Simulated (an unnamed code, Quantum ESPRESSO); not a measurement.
# NaCl: pressure against volume, fitted and tested on a withheld row

The database entry behind the starting cell differs from later determinations by our own check (an axis about 0.4 % short against later determinations), so it need not match the best structure at ambient conditions.

System: NaCl, 1 Na and 1 Cl in the cell, space group Fm-3m.

Method: DFT PBEsol, scalar-relativistic, plane waves, GBRV ultrasoft pseudopotentials (Quantum ESPRESSO 7.5). Settings shared by all rows: cutoff 45 Ry, 8×8×8 k-mesh, fixed occupations, SCF threshold 1.00e-12 Ry.

Each row is one run; the cell is scaled evenly and the fractional positions agree within 0.0002.

Computed values, one withheld (times on 2 MPI ranks of Intel Xeon Platinum 8488C (Sapphire Rapids), shared host):

```csv
volume (Å³/atom),pressure (GPa),time
20.746,1.825,5.3 s
21.408,0.820,5.3 s
22.07,-0.025,6.1 s
22.732,?,6.2 s
23.394,-1.338,6.5 s
```

Q: Fit the rows given and predict the pressure at volume = 22.732 Å³/atom.

**Law.** The bulk modulus is B = −dP/d ln V, and it changes with volume, so the pressure is fitted as a parabola in u = ln(V/22.07). In symbols, P = c0 + c1 u + c2 u², with pressure in GPa.

**Fit.** Least squares on 4 rows gives c0 = -0.028109, c1 = -26.0901 and c2 = 62.069.

```csv
volume (Å³/atom),u,computed,fit,computed − fit
20.746,-0.061866,1.825,1.8235,0.0015
21.408,-0.030455,0.820,0.8240,-0.0040
22.07,0,-0.025,-0.0281,0.0031
23.394,0.05826,-1.338,-1.3374,-0.0006
```

At V = 22.07, where u = 0, the slope gives B = −dP/d ln V = 26.1 GPa. The fit crosses zero pressure at u = -0.00107, V = 22.05 Å³/atom.

**Prediction.** At volume = 22.732 Å³/atom, u = 0.029554, so the law predicts -0.7450 GPa. The computed value is -0.738 GPa, 0.0070 above the prediction (0.9 % of it). The row lies between fitted rows, so this is an interpolation.

[Host names and launcher messages were left out of these logs when they were recorded.]

[Logs are printed without paths, hosts, clocks, repeated set-up lines and the standing remarks that a program may print on its own settings, such as how far it seeks lower states.]

[Hosts, paths, dates, database ids (printed as entryN), source tags and the programs' standing remarks are cut or masked in the printed files.]
